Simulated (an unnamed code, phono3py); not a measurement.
# CdF2 (Fm-3m): solver, mesh and scattering choices in phono3py, part 4 of 5

Aim: with force constants in hand, see how mesh, solver, isotopes and boundaries change the conductivity of CdF2.

Measurements to reproduce:
- thermal conductivity 4.3 W/m/K near room temperature (given in “Predicting the lattice thermal conductivity of solids by solving the Boltzmann transport equation: AFLOW - AAPL an automated, accurate and efficient framework”, 2017, arXiv:1611.05481)

phono3py 4.10.0; DFT LDA, scalar-relativistic, plane waves, PAW; phono3py on the unnamed code's force constants.

So far, κ at 300 K (W/m/K): step 2 (relaxation-time solution) 4.95; step 14 (boundary mean free path 0.3 micrometre) 4.67; step 15 (q-mesh of the transport sums 15×15×15, solver LBTE) 4.91; step 16 (solver RTA with coherences (SMM19)) 5.35; step 17 (delta function Gaussian, sigma 0.05 THz) 4.9.

## 18. Gaussian smearing, third order supercell 3×3×3, supercell 6×6×6 (run 2)

A Gaussian replaces the tetrahedron method for energy conservation; its width must match the mesh.

Input file phono3py.yaml:

```yaml
phono3py:
  version: "4.10.0"
  frequency_unit_conversion_factor: 15.633302
  symmetry_tolerance: 1.00000e-05

physical_unit:
  atomic_mass: "AMU"
  length: "angstrom"

space_group:
  type: "Fm-3m"
  number: 225
  Hall_symbol: "-F 4 2 3"

primitive_matrix:
- [  1.000000000000000,  0.000000000000000,  0.000000000000000 ]
- [  0.000000000000000,  1.000000000000000,  0.000000000000000 ]
- [  0.000000000000000,  0.000000000000000,  1.000000000000000 ]

supercell_matrix:
- [   3,   0,   0 ]
- [   0,   3,   0 ]
- [   0,   0,   3 ]

# [primitive_cell block left out]
unit_cell:
  lattice:
  - [     0.000000000000000,     2.648717937700000,     2.648717937700000 ] # a
  - [     2.648717937700000,     0.000000000000000,     2.648717937700000 ] # b
  - [     2.648717937700000,     2.648717937700000,     0.000000000000000 ] # c
  points:
  - symbol: Cd # 1
    coordinates: [  0.000000000000000,  0.000000000000000,  0.000000000000000 ]
    mass: 112.414000
    reduced_to: 1
  - symbol: F # 2
    coordinates: [  0.250000000000000,  0.250000000000000,  0.250000000000000 ]
    mass: 18.998403
    reduced_to: 2
  - symbol: F # 3
    coordinates: [  0.750000000000000,  0.750000000000000,  0.750000000000000 ]
    mass: 18.998403
    reduced_to: 3

# [supercell block left out]
phonon_supercell_matrix:
- [   6,   0,   0 ]
- [   0,   6,   0 ]
- [   0,   0,   6 ]

# [phonon_primitive_cell block left out]
# [phonon_supercell block left out]
nac:
  born_effective_charge:
  - # 1 (Cd)
    - [  2.458694307874369,  0.000000000000000,  0.000000000000000 ]
    - [  0.000000000000000,  2.458694307874369,  0.000000000000000 ]
    - [  0.000000000000000,  0.000000000000000,  2.458694307874369 ]
  - # 2 (F)
    - [ -1.229347153937185,  0.000000000000000,  0.000000000000000 ]
    - [  0.000000000000000, -1.229347153937185,  0.000000000000000 ]
    - [  0.000000000000000,  0.000000000000000, -1.229347153937185 ]
  - # 3 (F)
    - [ -1.229347153937185,  0.000000000000000,  0.000000000000000 ]
    - [  0.000000000000000, -1.229347153937185,  0.000000000000000 ]
    - [  0.000000000000000,  0.000000000000000, -1.229347153937185 ]
  dielectric_constant:
    - [  2.931820119307208,  0.000000000000000,  0.000000000000000 ]
    - [  0.000000000000000,  2.931820119307208,  0.000000000000000 ]
    - [  0.000000000000000,  0.000000000000000,  2.931820119307208 ]
  unit_conversion_factor: 14.399645
```

On the command line:

```console
$ phono3py phono3py.yaml --mesh 21 21 21 --br --isotope --sigma 0.1 --ts 100 300 600
```

Log:

```text
[banner, memory and clock lines left out]
Rust backend (phonors) using rayon (16 threads).
Running in phono3py.load mode.
Spglib version 2.8.0
----------------------------- General settings -----------------------------
Run mode: conductivity-RTA
HDF5 data compression filter: gzip
Crystal structure was read from "phono3py.yaml".
Supercell (dim): [3 3 3]
Phonon supercell (dim-fc2): [6 6 6]
Primitive matrix:
  [1. 0. 0.]
  [0. 1. 0.]
  [0. 0. 1.]
Spacegroup: Fm-3m (225)
Use -v option to watch primitive cell, unit cell, and supercell structures.
[...]
11.281   (  -0.000    0.960    2.707)    2.872
  12.113   (   0.000   -0.878    1.678)    1.894
=================== End of collection of collisions ===================
----------- Thermal conductivity (W/m-k) for sigma=0.1 -----------
#  T(K)        xx         yy         zz         yz         xz         xy
  100.0      17.266     17.266     17.266     -0.000     -0.000      0.000
  300.0       4.880      4.880      4.880     -0.000     -0.000      0.000
  600.0       2.422      2.422      2.422     -0.000     -0.000      0.000

Thermal conductivity related properties and sigma 0.1
were written into "kappa-m212121-s0.1.hdf5".
Summary of calculation was written in "phono3py.yaml".
```

It took 2.4 min on 16 threads of Arm Neoverse N1, shared host; peak memory 0.43 GiB; 36 min of CPU time.

This step gave:

```yaml
kappa_at_300_k: 4.88 W/m/K
kappa_xx_yy_zz_at_300_k: 4.88, 4.88, 4.88 W/m/K
```

W/m/K. Kappa, by row:

```
T (K)     xx     yy     zz  yz  xz  xy
  100  17.27  17.27  17.27   0   0   0
  300   4.88   4.88   4.88   0   0   0
  600  2.422  2.422  2.422   0   0   0
```

κ at 300 K goes from 4.95 in the base run to 4.88 W/(m K).

## 19. Two-phonon phase space, third order supercell 3×3×3, supercell 6×6×6

The two-phonon density of states counts the channels open to a mode, without matrix elements.

phono3py.yaml is that of step 18.

On the command line:

```console
$ phono3py phono3py.yaml --mesh 23 23 23 --jdos --gp 0 --num-freq-points 80
```

Log:

```text
[banner, memory and clock lines left out]
Rust backend (phonors) using rayon (16 threads).
Running in phono3py.load mode.
Spglib version 2.8.0
----------------------------- General settings -----------------------------
Run mode: jdos
HDF5 data compression filter: gzip
Crystal structure was read from "phono3py.yaml".
Supercell (dim): [3 3 3]
Phonon supercell (dim-fc2): [6 6 6]
Primitive matrix:
  [1. 0. 0.]
  [0. 1. 0.]
  [0. 0. 1.]
Spacegroup: Fm-3m (225)
Use -v option to watch primitive cell, unit cell, and supercell structures.
NAC parameters were read from "phono3py.yaml".
fc3 was read from "fc3.hdf5".
fc2 was read from "fc2.hdf5".
----------------------------- Force constants ------------------------------
Max drift of fc3: -0.00000000 (xxx) -0.00000000 (xxx) -0.00000000 (xxx)
Max drift of fc2: -0.00000000 (zz) -0.00000000 (zz)
--------------------------- Calculation settings ---------------------------
Non-analytical term correction (NAC): True
NAC unit conversion factor:  14.39964
BZ integration: Tetrahedron-method
Cutoff frequency: 0.01
Number of frequency sampling points: 80
Mesh sampling: [ 23 23 23 ]
Generating grid system ... [ 23 23 23 ]
  PRB 50, 13035(R) (1994), PRB 55, 10355 (1997)
  G-cutoff distance: 1.24, Number of G-points: 307, Lambda: 0.22
--------------------------------- Joint DOS ---------------------------------
Running harmonic phonon calculations...
======================= Grid point 0 (1/1) =======================
q-point: ( 0.00  0.00  0.00)
Number of triplets: 364
Frequency
  -0.000
  -0.000
  -0.000
   7.103
   7.103
   7.103
   9.555
   9.555
   9.555
Tetrahedron method is used.
Calculations at 80 frequency points are divided into 8 batches.
1/8: [ 1  2  3  4  5  6  7  8  9 10]
2/8: [11 12 13 14 15 16 17 18 19 20]
3/8: [21 22 23 24 25 26 27 28 29 30]
4/8: [31 32 33 34 35 36 37 38 39 40]
5/8: [41 42 43 44 45 46 47 48 49 50]
6/8: [51 52 53 54 55 56 57 58 59 60]
7/8: [61 62 63 64 65 66 67 68 69 70]
8/8: [71 72 73 74 75 76 77 78 79 80]
JDOS is written into "jdos-m232323-g0.dat".
```

It took 7.4 s on 16 threads; peak memory 0.43 GiB; 11 s of CPU time.

The joint density of states at Gamma has structure finer than the step of the table below, so its rows give means over 1 THz. Peaks (THz: height): absorption class 1.9: 12.5, 8.8: 5.34; decay class 8.5: 6.58, 10.4: 6.21, 14.2: 7.33, 16.7: 7.93.

Joint density of states at Gamma against frequency; means over each step:

```csv
frequency (THz),absorption class (1/THz),decay class (1/THz)
1,10.6,0.0254
2,11.9,0.100
3,8.15,0.239
4,7.43,0.478
5,7.78,1.01
6,6.83,1.56
7,6.33,1.87
8,4.47,4.53
9,3.01,5.32
10,0.576,5.32
11,0.0929,5.26
12,6.5e-4,5.78
13,0,5.65
14,0,6.79
15,0,6.08
16,0,6.93
17,0,6.50
18,0,4.47
19,0,3.28
20,0,2.67
21,0,2.54
22,0,1.90
23,0,1.50
24,0,0.566
```

## 20. Without the dipole term, third order supercell 3×3×3, supercell 6×6×6

Dropping the dipole term shows how much the LO–TO splitting matters for scattering.

phono3py.yaml is that of step 19.

On the command line:

```console
$ phono3py phono3py.yaml --mesh 21 21 21 --br --isotope --nonac --ts 100 300 600
```

Log:

```text
Rust backend (phonors) using rayon (16 threads).
Running in phono3py.load mode.
Spglib version 2.8.0
----------------------------- General settings -----------------------------
Run mode: conductivity-RTA
HDF5 data compression filter: gzip
Crystal structure was read from "phono3py.yaml".
Supercell (dim): [3 3 3]
Phonon supercell (dim-fc2): [6 6 6]
Primitive matrix:
  [1. 0. 0.]
  [0. 1. 0.]
  [0. 0. 1.]
Spacegroup: Fm-3m (225)
Use -v option to watch primitive cell, unit cell, and supercell structures.
fc3 was read from "fc3.hdf5".
fc2 was read from "fc2.hdf5".
----------------------------- Force constants ------------------------------
Max drift of fc3: -0.00000000 (xxx) -0.00000000 (xxx) -0.00000000 (xxx)
Max drift of fc2: -0.00000000 (zz) -0.00000000 (zz)
--------------------------- Calculation settings ---------------------------
BZ integration: Tetrahedron-method
Temperature:  100.0  300.0  600.0
Cutoff frequency: 0.01
Mesh sampling: [ 21 21 21 ]
Generating grid system ... [ 21 21 21 ]
fc3-r2q-transformation over three atoms: True
--------------------------- Phonon calculations ----------------------------
Running harmonic phonon calculations...
-------------------- Lattice thermal conductivity (RTA) --------------------
Running heat capacity calculations...
Running velocity calculations...
Running isotope scattering calculations with tetrahedron method...
======================= Grid point 0 (1/286) =======================
q-point: ( 0.00  0.00  0.00)
Boundary mean free path (millimeter): 1000.000
Mass variance parameters: 2.72e-04 0.00e+00 0.00e+00
Number of triplets: 286
Frequency     group velocity (x, y, z)     |gv|
  -0.000   (   0.000    0.000    0.000)    0.000
  -0.000   (   0.000    0.000    0.000)    0.000
  -0.000   (   0.000    0.000    0.000)    0.000
   7.103   (   0.000    0.000    0.000)    0.000
   7.103   (   0.000    0.000    0.000)    0.000
   7.103   (   0.000    0.000    0.000)    0.000
   9.555   (   0.000    0.000    0.000)    0.000
   9.555   (   0.000    0.000    0.000)    0.000
   9.555   (   0.000    0.000    0.000)    0.000
======================= Grid point 1 (2/286) =======================
q-point: ( 0.05  0.00  0.00)
Boundary mean free path (millimeter): 1000.000
Mass variance parameters: 2.72e-04 0.00e+00 0.00e+00
Number of triplets: 891
Frequency     group velocity (x, y, z)     |gv|
   0.416   ( -15.226   15.226   15.226)   26.372
   0.416   ( -15.226   15.226   15.226)   26.372
   0.757   ( -27.918   27.918   27.918)   48.355
   7.125   (  -1.526    1.526    1.526)    2.643
   7.125   (  -1.526    1.526    1.526)    2.643
   7.849   ( -49.114   49.114   49.114)   85.069
   9.549   (   0.495   -0.495   -0.495)    0.857
[...]
[283 grid points left out]
======================= Grid point 2458 (286/286) =======================
q-point: ( 0.71  0.48  0.24)
Boundary mean free path (millimeter): 1000.000
Mass variance parameters: 2.72e-04 0.00e+00 0.00e+00
Number of triplets: 2431
Frequency     group velocity (x, y, z)     |gv|
[...]
4.138   (  -0.000    0.364   -2.763)    2.787
   4.212   (  -0.000    2.991   -6.433)    7.095
   4.641   (  -0.000   19.242   -4.907)   19.858
   4.825   (   0.000  -21.660   -1.944)   21.747
   8.576   (   0.000   47.729   -1.417)   47.750
   8.975   (   0.000  -43.535    1.129)   43.550
  11.263   (  -0.000    0.844    2.489)    2.628
  12.093   (   0.000   -1.318    1.386)    1.913
=================== End of collection of collisions ===================
----------- Thermal conductivity (W/m-k) with tetrahedron method -----------
#  T(K)        xx         yy         zz         yz         xz         xy
  100.0      17.476     17.476     17.476     -0.000     -0.000      0.000
  300.0       4.960      4.960      4.960     -0.000     -0.000      0.000
  600.0       2.465      2.465      2.465     -0.000     -0.000      0.000

Thermal conductivity related properties were written into
"kappa-m212121.hdf5".
Summary of calculation was written in "phono3py.yaml".
```

Wall time 2.5 min (16 threads); peak memory 0.43 GiB.

This step gave:

```yaml
kappa_at_300_k: 4.96 W/m/K
kappa_xx_yy_zz_at_300_k: 4.96, 4.96, 4.96 W/m/K
```

W/m/K. Kappa, by row:

```
T (K)     xx     yy     zz  yz  xz  xy
  100  17.48  17.48  17.48   0   0   0
  300   4.96   4.96   4.96   0   0   0
  600  2.465  2.465  2.465   0   0   0
```

κ at 300 K goes from 4.95 to 4.96 W/(m K). The supercell's own wavevectors keep most of the splitting, so this tests the interpolation near the zone centre.

## 21. A changed mass, third order supercell 3×3×3, supercell 6×6×6

Changing one mass at fixed force constants separates the effect of mass from that of bonding.

phono3py.yaml is that of step 20.

On the command line:

```console
$ phono3py phono3py.yaml --mesh 21 21 21 --br --mass 112.414 37.997 37.997 --ts 100 300 600
```

Log:

```text
[banner, memory and clock lines left out]
Rust backend (phonors) using rayon (16 threads).
Running in phono3py.load mode.
Spglib version 2.8.0
----------------------------- General settings -----------------------------
Run mode: conductivity-RTA
HDF5 data compression filter: gzip
Crystal structure was read from "phono3py.yaml".
Supercell (dim): [3 3 3]
Phonon supercell (dim-fc2): [6 6 6]
Primitive matrix:
  [1. 0. 0.]
  [0. 1. 0.]
  [0. 0. 1.]
Spacegroup: Fm-3m (225)
Use -v option to watch primitive cell, unit cell, and supercell structures.
NAC parameters were read from "phono3py.yaml".
fc3 was read from "fc3.hdf5".
fc2 was read from "fc2.hdf5".
----------------------------- Force constants ------------------------------
Max drift of fc3: -0.00000000 (xxx) -0.00000000 (xxx) -0.00000000 (xxx)
Max drift of fc2: -0.00000000 (zz) -0.00000000 (zz)
--------------------------- Calculation settings ---------------------------
Non-analytical term correction (NAC): True
NAC unit conversion factor:  14.39964
BZ integration: Tetrahedron-method
Temperature:  100.0  300.0  600.0
Cutoff frequency: 0.01
Mesh sampling: [ 21 21 21 ]
Generating grid system ... [ 21 21 21 ]
fc3-r2q-transformation over three atoms: True
--------------------------- Phonon calculations ----------------------------
  PRB 50, 13035(R) (1994), PRB 55, 10355 (1997)
  G-cutoff distance: 1.24, Number of G-points: 307, Lambda: 0.22
Running harmonic phonon calculations...
-------------------- Lattice thermal conductivity (RTA) --------------------
Running heat capacity calculations...
Running velocity calculations...
======================= Grid point 0 (1/286) =======================
q-point: ( 0.00  0.00  0.00)
Boundary mean free path (millimeter): 1000.000
Number of triplets: 286
Frequency     group velocity (x, y, z)     |gv|
  -0.000   (   0.000    0.000    0.000)    0.000
  -0.000   (   0.000    0.000    0.000)    0.000
  -0.000   (   0.000    0.000    0.000)    0.000
   5.621   (   0.000    0.000    0.000)    0.000
   5.621   (   0.000    0.000    0.000)    0.000
   5.621   (   0.000    0.000    0.000)    0.000
   6.756   (   0.000    0.000    0.000)    0.000
   6.756   (   0.000    0.000    0.000)    0.000
   6.756   (   0.000    0.000    0.000)    0.000
======================= Grid point 1 (2/286) =======================
q-point: ( 0.05  0.00  0.00)
Boundary mean free path (millimeter): 1000.000
Number of triplets: 891
Frequency     group velocity (x, y, z)     |gv|
   0.368   ( -13.569   13.569   13.569)   23.503
   0.368   ( -13.569   13.569   13.569)   23.503
   0.680   ( -25.143   25.143   25.143)   43.550
   5.620   (   0.099   -0.099   -0.099)    0.172
   5.620   (   0.099   -0.099   -0.099)    0.172
   6.755   (   0.130   -0.130   -0.130)    0.226
   6.756   (   0.077   -0.077   -0.077)    0.134
[...]
[283 grid points left out]
======================= Grid point 2458 (286/286) =======================
q-point: ( 0.71  0.48  0.24)
Boundary mean free path (millimeter): 1000.000
Number of triplets: 2431
Frequency     group velocity (x, y, z)     |gv|
[...]
2.974   (   0.000   -1.169   -3.489)    3.680
   3.363   (   0.000    0.135    3.583)    3.585
   4.552   (  -0.000   20.545    0.403)   20.549
   4.748   (   0.000  -19.402   -2.463)   19.558
   6.173   (   0.000   32.826   -1.096)   32.844
   6.452   (  -0.000  -30.955    0.789)   30.965
   8.104   (  -0.000    0.642    2.023)    2.122
   8.567   (   0.000   -0.704    0.727)    1.012
=================== End of collection of collisions ===================
----------- Thermal conductivity (W/m-k) with tetrahedron method -----------
#  T(K)        xx         yy         zz         yz         xz         xy
  100.0      14.328     14.328     14.328     -0.000     -0.000      0.000
  300.0       4.240      4.240      4.240     -0.000     -0.000      0.000
  600.0       2.102      2.102      2.102     -0.000     -0.000      0.000

Thermal conductivity related properties were written into
"kappa-m212121.hdf5".
Summary of calculation was written in "phono3py.yaml".
```

Run time: 2.4 min. Hardware: 16 threads; peak memory 0.43 GiB; 35 min of CPU time.

Numbers from this step:

| Quantity | Value |
| --- | --- |
| κ at 300 K | 4.24 W/m/K |
| κ xx, yy, zz at 300 K | 4.24, 4.24, 4.24 W/m/K |

W/m/K. Kappa, by row:

```
T (K)     xx     yy     zz  yz  xz  xy
  100  14.33  14.33  14.33   0   0   0
  300   4.24   4.24   4.24   0   0   0
  600  2.102  2.102  2.102   0   0   0
```

Without isotope scattering in either run, κ at 300 K goes from 4.98 to 4.24 W/(m K).

(Continued in part 5 of 5.)

[Long decimals in the printed logs are rounded to 6 places.]

[Logs are printed without paths, hosts, clocks, repeated set-up lines and the standing remarks that a program may print on its own settings, such as how far it seeks lower states.]

[Hosts, paths, dates, database ids (printed as entryN), source tags and the programs' standing remarks are cut or masked in the printed files.]

[Where the starting crystal was built by hand or by swapping elements, it need not be the compound's stable phase.]

[A step with changed settings may run another functional than the one named; its input shows which.]

[Pressures of single members of a volume series are the stress at the run's cutoff; with an incomplete basis they can lie off −dE/dV of the same runs, and they are not shown converged.]
